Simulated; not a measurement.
# Free carriers and the phonons of Ge (Fd-3m, 2 atoms in the cell)

Aim: how far do free carriers move the optical modes of Ge (Fd-3m, 2 atoms in the cell)?

Main program and level: unnamed code; DFT LDA, scalar-relativistic, plane waves, PAW; PAW set soft_1.

### 1. Starting point

It takes space group Fd-3m (No. 227, cubic). The conventional cell has a = 5.658 Å, b = 5.658 Å, c = 5.658 Å, α = 90.00°, β = 90.00°, γ = 90.00°. Nearest to Ge lie 4 Ge at 2.45 Å.

As a file:

```cif
data_structure
_symmetry_space_group_name_H-M 'Fd-3m:1'
_symmetry_Int_Tables_number 227
_cell_length_a 5.6578
_cell_length_b 5.6578
_cell_length_c 5.6578
_cell_angle_alpha 90.000
_cell_angle_beta 90.000
_cell_angle_gamma 90.000
_cell_volume 181.11
loop_
_atom_site_label
_atom_site_type_symbol
_atom_site_symmetry_multiplicity
_atom_site_Wyckoff_symbol
_atom_site_fract_x
_atom_site_fract_y
_atom_site_fract_z
_atom_site_occupancy
Ge1 Ge 8 a 0.50000 0.00000 0.50000 1
```

### 2. Relaxation

The cell and atoms are relaxed, since residual forces and stress would shift the frequencies.

input.yaml reads:

```yaml
crystal:
  lattice:
    - [0.0, 2.82891, 2.82891]
    - [2.82891, 0.0, 2.82891]
    - [2.82891, 2.82891, 0.0]
  atoms:
    - { symbol: Ge, position: [0.5, 0.5, 0.5] }
    - { symbol: Ge, position: [0.75, 0.75, 0.75] }
kpoints:
  mp_grid: { grid: [14, 14, 14] }
hamiltonian:
  xc: lda
  pseudopotentials: { kind: paw, paw: { folder: soft_1 }, xc_functional: pbe }
scf:
  occupations: { method: gaussian, width: 0.1 }
output:
  forces: true
  stress: true
  eigenvalues: true
  write_density: true
  write_potential: true
  elf: true
  volumetric_format: npy
relax:
  adjacent_minimum: "off"
  f_tol: 0.005
  max_steps: 80
  cell: { stress_tol: 0.05 }
```

Run with:

```bash
$ dft run input.yaml --threads 8 --pin off --max-ram 16384MiB --backend cpu --events-out ev --progress --plain --runs-dir out
```

Numbers of over 12 decimals in the logs are rounded to 6 here.

What it wrote:

```text
Engine: dft, x86_64-unknown-linux-gnu
Pseudopotentials: kind: paw
Pseudopotential: Ge, paw, valence charge 14, recommended cutoff 420 eV (normal), soft_1/Ge.paw
Functional definition: SPW92
  exchange = slater_x
  correlation = pw_c
Crystal: 2 atoms, lattice volume = 45.278 Å³
Basis set: ecut = 420 eV, 893 PW (Γ)
Bands: 18, of which v1, the nominal top of the filled ones, is band 14 counted from 1 (13 counted from 0)
Symmetry: 48 space group operations
Space group: Fd-3m (ITA 227), of the structure as read, at distance tolerance 3.6e-5 Å
k-points: 104 of 2744
Non-local potential: Ge, projectors of the file, l = 0: 2, l = 1: 2, l = 2: 3, l = 3: 1
PAW form: soft (Blöchl's): semilocal exchange-correlation on the pseudo side does not see the compensation charge
PAW frozen core: Ge, regenerated for the run's functional, and the local potential with it (the file was generated under x = pbe(κ = 0.804, μ = 0.219515), c = pbe(β = 0.066725))
PAW one-centre angular grid: Ge, 590 points (default); XC on 64 Gauss nodes
Initial density: superposition of atomic densities (chi_scale 0.1, normalization cell)
Initial wavefunctions: pseudopotential atomic-orbital guess
Functional: x = slater, c = lda
SCF iter   1: F=—  HF=-8431.583316 eV  |F-HF|=—  |Δ(HF+E_count)|=         —  Δρ=3.46e-2  dr2=4.97e-1  ethr=3.10e-3  ⟨swp⟩=5.6  Hψ=8832  notcnv=0
preconditioner: auto → none  [insulator: Δε(μ)=0.189 eV  Ē_g=23.401 eV  σ=0.100 eV  W_gap=0.71  n_scr=14 (ndim 8)  ℏωp=29.2 eV  f_vac=0.000  D(μ)=0.02/eV (n_scr^D=0)  ε∞_Penn≈2.6]
SCF iter   2: F=—  HF=-8431.465385 eV  |F-HF|=—  |Δ(HF+E_count)|=   1.18e-1  Δρ=1.57e-2  dr2=8.10e-2  ethr=1.77e-3  ⟨swp⟩=2.0  Hψ=3115  notcnv=0
SCF iter   3: F=—  HF=-8431.450982 eV  |F-HF|=—  |Δ(HF+E_count)|=   1.44e-2  Δρ=2.20e-3  dr2=5.58e-4  ethr=2.89e-4  ⟨swp⟩=2.0  Hψ=2703  notcnv=0
SCF iter   4: F=—  HF=-8431.451177 eV  |F-HF|=—  |Δ(HF+E_count)|=   1.95e-4  Δρ=4.87e-4  dr2=8.31e-5  ethr=1.99e-6  ⟨swp⟩=2.0  Hψ=3071  notcnv=0
SCF iter   5: F=—  HF=-8431.450957 eV  |F-HF|=—  |Δ(HF+E_count)|=   2.20e-4  Δρ=5.67e-5  dr2=7.63e-7  ethr=2.97e-7  ⟨swp⟩=2.0  Hψ=3331  notcnv=0
SCF iter   6: F=—  HF=-8431.450954 eV  |F-HF|=—  |Δ(HF+E_count)|=   3.09e-6  Δρ=3.70e-5  dr2=3.07e-7  ethr=3.57e-10  ⟨swp⟩=9.4  Hψ=16019  notcnv=0
SCF iter   7: F=-8431.450954 eV  HF=-8431.450954 eV  |F-HF|=1.15e-8  |Δ(HF+E_count)|=   3.22e-7  Δρ=4.72e-6  dr2=4.39e-9  ethr=3.57e-10  ⟨swp⟩=6.0  Hψ=11438  notcnv=0
SCF 1 converged in 7 iterations: F = -8431.450954 eV  dr2 = 4.39e-9
  greatest PAW one-centre occupation: 0.998 electrons in one spin orbital (limit 2), on the Ge atom at site 1 (counted from 0), in its partial waves of l = 2
relax step   1: F+E_penalty+E_count = -8431.45095365 eV  Δ(F+E_penalty+E_count) = +0.000e0 eV  max|allowed force component| = 9.252e-18 eV/Å  Δτ_max = 0.0000 Å  P = -1.315 GPa  Ω = 45.278 Å³  (7 SCF iters, dr2 threshold 1.00e-7 eV, accepted)
Crystal: 2 atoms, lattice volume = 44.578 Å³
Initial density: handed on by an earlier stage of this run
Initial wavefunctions: those handed on with the density
iter 1 solved again at ethr=1.26e-6 eV; its pass at ethr=3.10e-3 eV (dr2=3.53e-4 eV) is discarded
SCF iter   1: F=—  HF=-8431.454649 eV  |F-HF|=—  |Δ(HF+E_count)|=         —  Δρ=7.81e-4  dr2=3.33e-4  ethr=1.26e-6  ⟨swp⟩=2.0  Hψ=10743  notcnv=0
preconditioner: auto → Kerker (q_TF=auto, 2.525 Å⁻¹)  [metal: Δε(μ)=0.099 eV  Ē_g=23.561 eV  σ=0.100 eV  W_gap=0.48  n_scr=14 (ndim 8)  ℏωp=29.4 eV  f_vac=0.055  D(μ)=0.04/eV (n_scr^D=0)]
SCF iter   2: F=—  HF=-8431.454603 eV  |F-HF|=—  |Δ(HF+E_count)|=   4.65e-5  Δρ=5.27e-4  dr2=1.75e-4  ethr=1.19e-6  ⟨swp⟩=1.0  Hψ=1872  notcnv=0
SCF iter   3: F=—  HF=-8431.454564 eV  |F-HF|=—  |Δ(HF+E_count)|=   3.89e-5  Δρ=1.34e-4  dr2=1.44e-5  ethr=6.25e-7  ⟨swp⟩=2.3  Hψ=2269  notcnv=0
SCF iter   4: F=—  HF=-8431.454560 eV  |F-HF|=—  |Δ(HF+E_count)|=   4.03e-6  Δρ=8.48e-5  dr2=3.30e-6  ethr=5.13e-8  ⟨swp⟩=2.0  Hψ=3329  notcnv=0
SCF iter   5: F=-8431.454561 eV  HF=-8431.454561 eV  |F-HF|=1.05e-8  |Δ(HF+E_count)|=   8.03e-7  Δρ=1.37e-5  dr2=7.78e-8  ethr=7.14e-10  ⟨swp⟩=6.3  Hψ=12131  notcnv=0
SCF 2 converged in 5 iterations: F = -8431.454561 eV  dr2 = 7.78e-8
relax step   2: F+E_penalty+E_count = -8431.45456058 eV  Δ(F+E_penalty+E_count) = -3.607e-3 eV  max|allowed force component| = 3.209e-17 eV/Å  Δτ_max = 0.0000 Å  P = -0.258 GPa  Ω = 44.578 Å³  energy of the carried Pulay correction = +1.351e-4 eV  (5 SCF iters, dr2 threshold 2.00e-7 eV, accepted)
Crystal: 2 atoms, lattice volume = 44.410 Å³
iter 1 solved again at ethr=8.45e-8 eV; its pass at ethr=3.10e-3 eV (dr2=2.36e-5 eV) is discarded
SCF iter   1: F=—  HF=-8431.454730 eV  |F-HF|=—  |Δ(HF+E_count)|=         —  Δρ=1.92e-4  dr2=2.14e-5  ethr=8.45e-8  ⟨swp⟩=2.0  Hψ=10513  notcnv=0
preconditioner: auto → none  [insulator: Δε(μ)=0.108 eV  Ē_g=23.575 eV  σ=0.100 eV  W_gap=0.52  n_scr=14 (ndim 8)  ℏωp=29.5 eV  f_vac=0.058  D(μ)=0.04/eV (n_scr^D=0)  ε∞_Penn≈2.6]
SCF iter   2: F=—  HF=-8431.454725 eV  |F-HF|=—  |Δ(HF+E_count)|=   5.21e-6  Δρ=8.41e-5  dr2=3.20e-6  ethr=7.63e-8  ⟨swp⟩=1.7  Hψ=1990  notcnv=0
SCF iter   3: F=-8431.454725 eV  HF=-8431.454725 eV  |F-HF|=1.04e-7  |Δ(HF+E_count)|=   3.65e-7  Δρ=2.15e-5  dr2=6.43e-8  ethr=5.97e-10  ⟨swp⟩=6.2  Hψ=12140  notcnv=0
SCF 3 converged in 3 iterations: F = -8431.454725 eV  dr2 = 6.43e-8
relax step   3: F+E_penalty+E_count = -8431.45472465 eV  Δ(F+E_penalty+E_count) = -1.641e-4 eV  max|allowed force component| = 2.776e-17 eV/Å  Δτ_max = 0.0000 Å  P = +0.009 GPa  Ω = 44.410 Å³  energy of the carried Pulay correction = +1.678e-4 eV  (3 SCF iters, dr2 threshold 1.67e-7 eV, accepted)
Initial wavefunctions: pseudopotential atomic-orbital guess (no wavefunctions were taken with the density)
iter 1 solved again at ethr=2.02e-7 eV; its pass at ethr=3.10e-3 eV (dr2=5.66e-5 eV) is discarded
SCF iter   1: F=—  HF=-8431.454558 eV  |F-HF|=—  |Δ(HF+E_count)|=         —  Δρ=2.24e-5  dr2=5.01e-8  ethr=2.02e-7  ⟨swp⟩=2.4  Hψ=12988  notcnv=0
preconditioner: auto → none  [insulator: Δε(μ)=0.107 eV  Ē_g=23.574 eV  σ=0.100 eV  W_gap=0.52  n_scr=14 (ndim 8)  ℏωp=29.5 eV  f_vac=0.059  D(μ)=0.04/eV (n_scr^D=0)  ε∞_Penn≈2.6]
SCF iter   2: F=—  HF=-8431.454558 eV  |F-HF|=—  |Δ(HF+E_count)|=   3.83e-7  Δρ=1.03e-5  dr2=2.19e-8  ethr=1.79e-10  ⟨swp⟩=2.0  Hψ=3332  notcnv=0
SCF iter   3: F=—  HF=-8431.454558 eV  |F-HF|=—  |Δ(HF+E_count)|=   2.57e-9  Δρ=4.66e-6  dr2=3.11e-9  ethr=7.81e-11  ⟨swp⟩=2.8  Hψ=3508  notcnv=0
SCF iter   4: F=—  HF=-8431.454558 eV  |F-HF|=—  |Δ(HF+E_count)|=  5.38e-10  Δρ=4.38e-7  dr2=3.36e-11  ethr=1.11e-11  ⟨swp⟩=2.8  Hψ=3462  notcnv=0
SCF iter   5: F=-8431.454558 eV  HF=-8431.454558 eV  |F-HF|=0.00e0  |Δ(HF+E_count)|=  1.82e-11  Δρ=3.65e-8  dr2=2.01e-13  ethr=1.00e-12  ⟨swp⟩=5.0  Hψ=7056  notcnv=0
SCF 4 converged in 5 iterations: F = -8431.454558 eV  dr2 = 2.01e-13
relax step   4: F+E_penalty+E_count = -8431.45455762 eV  Δ(F+E_penalty+E_count) = +1.670e-4 eV  max|allowed force component| = 6.881e-17 eV/Å  Δτ_max = 0.0000 Å  P = +0.008 GPa  Ω = 44.410 Å³  stress off target by 7.99e-3 GPa  SCF on the basis re-selected at this cell (its energy is not comparable with the rows above)  (5 SCF iters)
basis re-selected at this cell: Δ(F+E_penalty+E_count) = +1.670e-4 eV, ΔP = -0.001 GPa vs the last step (what re-selecting the basis moved, of the pressure what is left beyond the Pulay correction that the steps carried, after the strain that the cell walked since its last selection, with what the two solves' SCF thresholds leave and, on support functions, any second-order correction that the steps lacked; it is no m [...]
SCF converged after 5 iterations
Free energy (F): -8431.454558 eV
Harris-Foulkes:  -8431.454558 eV  (|F-HF|=0.00e0)
Internal energy: -8431.454346 eV  (E = F + TS)
E sigma→0 (E₀):  -8431.454452 eV
Entropy (-TS):   -0.000211 eV (-0.106 meV/atom)
Fermi energy:    8.511996 eV
--- Per-component energies (eV) ---
  E_band       = -305.035506
  E_kinetic    = 187.155338
  E_local      = -4483.568708  (includes V_loc(G=0)·N_el)
  E_nonlocal   = 442.109621
  E_hartree    = 2135.896732
  E_xc         = -143.191288
  E_vxc        = -131.725127  (∫ρ·V_xc dr)
  E_paw        = -3869.139441  (= ΣΔE_a)
  E_vpaw       = -590.800099  (= ΣTr[D̂ρ^β])
  E_aug_tail   = 0.000030  (compensation charges beyond the density's cutoff)
  E_ewald      = -2704.533285
  E_core_change = 3.816653  (= ΣΔE_core)
  E_smearing   = -0.000211  (= −TS)
  E_closure    = 0.000000  (closes the sum)
  Σ components = -8431.454558   (vs F -8431.454558, Δ=0.00e0)
--- Forces (eV/Å), atoms counted from 1 ---
  atom   1  Ge     0.00000000    -0.00000000    -0.00000000
  atom   2  Ge    -0.00000000     0.00000000     0.00000000
  max |Σ_I F_I| component: 3.70e-17 eV/Å
--- Stress (GPa, compression-positive) ---
        0.007991       0.000000      -0.000000
        0.000000       0.007991       0.000000
       -0.000000       0.000000       0.007991
  P = ⅓ Tr σ = 0.0080 GPa (0.080 kbar)
--- Band table (eV; the first three rows and the last of 104) ---
  k-point 0: bands = [... 10 lower, -4.4755, 8.4768, 8.4858, 8.4858, 8.4858, 11.0224, 11.0224, 11.0224]
  k-point 1: bands = [... 10 lower, -4.4121, 7.1506, 8.3562, 8.3562, 9.3625, 11.1943, 11.1943, 11.3005]
  k-point 2: bands = [... 10 lower, -4.2234, 5.7293, 8.0610, 8.0610, 9.4592, 11.5857, 11.5857, 12.2359]
  k-point 103: bands = [... 10 lower, -0.4280, -0.4280, 4.5128, 4.5128, 12.1310, 12.1310, 13.8650, 13.8650]
--- Relaxed structure (3 steps of the walk, 3 accepted, 1 SCFs on fresh bases) ---
  F+E_penalty+E_count = -8431.45455762 eV   max|allowed force component| = 6.881e-17 eV/Å   (the final SCF, on the basis selected at the relaxed cell)
  cell:  # Å, volume = 44.4098 Å³
    - [0, 2.810711, 2.810711]
    - [2.810711, 0, 2.810711]
    - [2.810711, 2.810711, 0]
  atoms:
    - { symbol: Ge, position: [0.500000, 0.500000, 0.500000] }
    - { symbol: Ge, position: [0.75, 0.75, 0.75] }
```

Wall time 3.6 s (8 threads of Intel Xeon at 2.70GHz, shared host); peak memory 0.46 GiB; 20 s of CPU time.

The steps of the relaxation:

```
step  energy less that of the first step (eV)  largest force component (eV/Å)  pressure (GPa)  volume (Å³)
   1                                   0.0000                          0.0000           -1.32        45.28
   2                                  -0.0036                          0.0000           -0.26        44.58
   3                                  -0.0038                          0.0000            0.01        44.41
  4*                                  -0.0036                          0.0000            0.01        44.41
```

Relaxation steps marked * repeat the geometry before them on a plane-wave basis chosen anew for their cell, so energy and pressure can jump there.

Forces are held to the 48 operations that the run works with; a distortion that breaks them can't arise in this run.

```
conventional cell, symmetrised  before  after  change
                         a (Å)   5.658  5.621  -0.6 %
                         b (Å)   5.658  5.621  -0.6 %
                         c (Å)   5.658  5.621  -0.6 %
              volume (Å³/atom)   22.64  22.20  -1.9 %
```

Final coordinates:

```
Ge
1.0
     0.00000    2.81071    2.81071
     2.81071    0.00000    2.81071
     2.81071    2.81071    0.00000
Ge
2
Direct
  0.50000 0.50000 0.50000
  0.75000 0.75000 0.75000
```

This step gave:

| Property | Result |
| --- | --- |
| pressure | 0.007991 GPa |
| volume per atom | 22.20 Å³ |
| gap on the k-mesh | 0 eV |

ELF in the ac plane of a cell with a along [110], b along [-110] and c along [001] of the cube at fractional y = 0.000, with atoms of Ge within 0.2 Å of it. It is the smooth field of the valence electrons, not physical close to the nuclei.

Ten even steps from '_' (0.02) to '@' (0.71), each cell a mean:
```
::--****==----++**==--::--****==----++**==--
==++++==::__..--++++++==++++==::__..--++++++
****==::______..--++******==::______..--++**
++==::__________..--==++==::__________..--==
::..______________....::..______________....
____________________________________________
______....::::..____________....::::..______
____..--==++++==::________..--==++++==::____
__..--++******++==..____..--++******++==..__
..::==++++====++++--....::==++++====++++--..
--++****------==****==--++****------==****==
**%%%%**--==::++%%%%##**%%%%**--==::++%%%%##
**##@@%%++--==##@@@@****##@@%%++--==##@@@@**
--++%%@@%%**##@@@@**----++%%@@%%**##@@@@**--
**--**%%##****%%##==--**--**%%##****%%##==--
```
Columns run along a (7.9 Å), rows up along c (5.6 Å), edges of the conventional cell, whose origin can differ from the input's. Atoms in or near the plane, at fractional coordinates: Ge at (0.00, 0.00), Ge at (0.50, 0.00), Ge at (0.25, 0.25), Ge at (0.75, 0.25).

Electrostatic potential energy in the ac plane of a cell with a along [110], b along [-110] and c along [001] of the cube at fractional y = 0.000, with atoms of Ge within 0.2 Å of it. With pseudopotentials it is smooth inside the atoms' cores, unlike the true potential.

Ten even steps from '0' (-14 eV) to '9' (12 eV), each cell a mean:
```
1027999850010279998500
0158999973001589999730
5689999987556899999875
8999999999889999999998
9999999999999999999999
9999999999999999999999
9999999999999999999999
9999888999999998889999
9998544789999985447899
9984000279999840002799
9971011058999710110589
7871011058878710110588
2464000265324640002653
0036534651000365346510
2017888840120178888401
```
Columns run along a (7.9 Å; values clipped at the 3rd and 97th percentile), rows up along c (5.6 Å), edges of the conventional cell, whose origin can differ from the input's. Atoms in or near the plane, at fractional coordinates: Ge at (0.00, 0.00), Ge at (0.50, 0.00), Ge at (0.25, 0.25), Ge at (0.75, 0.25).

Valence density in the ac plane of a cell with a along [110], b along [-110] and c along [001] of the cube at fractional y = 0.000, with atoms of Ge within 0.2 Å of it. It is the smooth field of the valence electrons, not physical close to the nuclei.

Ten steps, logarithmic in the rise over the least value, from '_' (0 e/Å³) to '@' (34 e/Å³), each cell a mean:
```
%%++::..________..--%%%%++::..________..--%%
==::..____________..--==::..____________..--
....________________......________________..
____________________________________________
____________________________________________
____________________________________________
____________________________________________
____________________________________________
________........______________........______
______..--++==::..__________..--++==::..____
____..::**@@%%--..________..::**@@%%--..____
......::**@@%%==............::**@@%%==......
::....::--++==::....::::....::--++==::....::
**==::............::++**==::............::++
@@**::....____....==%%@@**::....____....==%%
```
Columns run along a (7.9 Å), rows up along c (5.6 Å), edges of the conventional cell, whose origin can differ from the input's. Atoms in or near the plane, at fractional coordinates: Ge at (0.00, 0.00), Ge at (0.50, 0.00), Ge at (0.25, 0.25), Ge at (0.75, 0.25).

In this step the volume went from 22.64 to 22.20 Å³/atom.

### 3. Tight relaxation

Phonons need small forces and stress, so the relaxation is finished with tight tolerances on 16×16×16 k points.

input.yaml reads:

```yaml
crystal:
  lattice:
    - [0.0, 2.8107112928, 2.8107112928]
    - [2.8107112928, 0.0, 2.8107112928]
    - [2.8107112928, 2.8107112928, 0.0]
  atoms:
    - { symbol: Ge, position: [0.5, 0.5, 0.5] }
    - { symbol: Ge, position: [0.75, 0.75, 0.75] }
kpoints:
  mp_grid: { grid: [16, 16, 16] }
hamiltonian:
  xc: lda
  pseudopotentials: { kind: paw, paw: { folder: soft_1 }, xc_functional: pbe }
scf:
  occupations: { method: methfessel_paxton, width: 0.2 }
output:
  forces: true
  stress: true
  eigenvalues: true
relax:
  adjacent_minimum: "off"
  f_tol: 0.001
  max_steps: 60
  cell: { stress_tol: 0.01 }
```

What it wrote:

```text
[...]
Crystal: 2 atoms, lattice volume = 44.410 Å³
Basis set: ecut = 420 eV, 893 PW (Γ)
Bands: 18, of which v1, the nominal top of the filled ones, is band 14 counted from 1 (13 counted from 0)
Symmetry: 48 space group operations
[...]
k-points: 145 of 4096
[...]
k-point 144: bands = [... 10 lower, -0.4227, -0.4227, 4.4782, 4.4782, 12.8043, 12.8043, 13.1488, 13.1488]
--- Relaxed structure (1 steps of the walk, 1 accepted, 1 SCFs on fresh bases) ---
[...]
cell:  # Å, volume = 44.4098 Å³
    - [0.0, 2.8107112928, 2.8107112928]
    - [2.8107112928, 0.0, 2.8107112928]
    - [2.8107112928, 2.8107112928, 0.0]
  atoms:
    - { symbol: Ge, position: [0.5, 0.5, 0.5] }
    - { symbol: Ge, position: [0.750000, 0.750000, 0.750000] }
[key lines of the parts left out:]
SCF converged after 5 iterations
Free energy (F): -8431.454709 eV
Fermi energy:    8.513962 eV
P = ⅓ Tr σ = 0.0089 GPa (0.089 kbar)
```

It took 2.4 s on 8 threads; peak memory 0.47 GiB.

Little changed from the start: no atom moved by 0.005 Å and no cell edge by 0.1 %.

This step gave:

| Item | Value |
| --- | --- |
| pressure | 0.008865 GPa |

The forces vanish by symmetry and the pressure is 0.009 GPa, within the tolerances set. The cell now holds 22.20 Å³/atom.

### 4. Ground state of a member: no carriers

The cell of the neutral crystal is kept with no carriers. The bands are sampled on 30×30×30 points with Fermi-Dirac filling of 0.03 eV.

input.yaml, the sections that differ from step 3:

```yaml
kpoints:
  mp_grid: { grid: [30, 30, 30] }
scf:
  occupations: { method: fermi_dirac, width: 0.03 }
# crystal, hamiltonian, output: as in step 3
# relax: removed
```

What it wrote:

```text
[...]
Crystal: 2 atoms, lattice volume = 44.410 Å³
Basis set: ecut = 420 eV, 893 PW (Γ)
Bands: 18, of which v1, the nominal top of the filled ones, is band 14 counted from 1 (13 counted from 0)
Symmetry: 48 space group operations
[...]
k-points: 752 of 27000
[...]
SCF iter   1: F=—  HF=-8431.592171 eV  |F-HF|=—  |Δ(HF+E_count)|=         —  Δρ=3.54e-2  dr2=5.09e-1  ethr=3.10e-3  ⟨swp⟩=6.0  Hψ=63248  notcnv=0
[...]
SCF iter   7: F=-8431.455109 eV  HF=-8431.455109 eV  |F-HF|=1.00e-8  |Δ(HF+E_count)|=   3.08e-7  Δρ=4.61e-6  dr2=4.10e-9  ethr=3.57e-10  ⟨swp⟩=3.0  Hψ=51169  notcnv=0
SCF 1 converged in 7 iterations: F = -8431.455109 eV  dr2 = 4.10e-9
[...]
SCF converged after 7 iterations
Free energy (F): -8431.455109 eV
[...]
Internal energy: -8431.455068 eV  (E = F + TS)
E sigma→0 (E₀):  -8431.455089 eV
Entropy (-TS):   -0.000041 eV (-0.020 meV/atom)
Fermi energy:    8.538540 eV
[...]
--- Stress (GPa, compression-positive) ---
        0.006330      -0.000000       0.000000
        0.000000       0.006330       0.000000
       -0.000000       0.000000       0.006330
  P = ⅓ Tr σ = 0.0063 GPa (0.063 kbar)
--- Band table (eV; the first three rows and the last of 752) ---
  k-point 0: bands = [... 10 lower, -4.4756, 8.4766, 8.4857, 8.4857, 8.4857, 11.0223, 11.0223, 11.0223]
  k-point 1: bands = [... 10 lower, -4.4618, 7.8855, 8.4557, 8.4557, 8.9851, 11.0621, 11.0621, 11.0746]
  k-point 2: bands = [... 10 lower, -4.4203, 7.2441, 8.3717, 8.3717, 9.3294, 11.1735, 11.1735, 11.2604]
  k-point 751: bands = [... 10 lower, -0.4239, -0.4239, 4.4858, 4.4858, 12.5482, 12.5482, 13.4143, 13.4143]
```

The job ended after 5.1 s (8 threads; peak memory 0.78 GiB).

The forces vanish by symmetry.

(Continued in part 2 of 2.)

[Logs are printed without paths, hosts, clocks, repeated set-up lines and the standing remarks that a program may print on its own settings, such as how far it seeks lower states.]

[Hosts, paths, dates, database ids (printed as entryN), source tags and the programs' standing remarks are cut or masked in the printed files.]
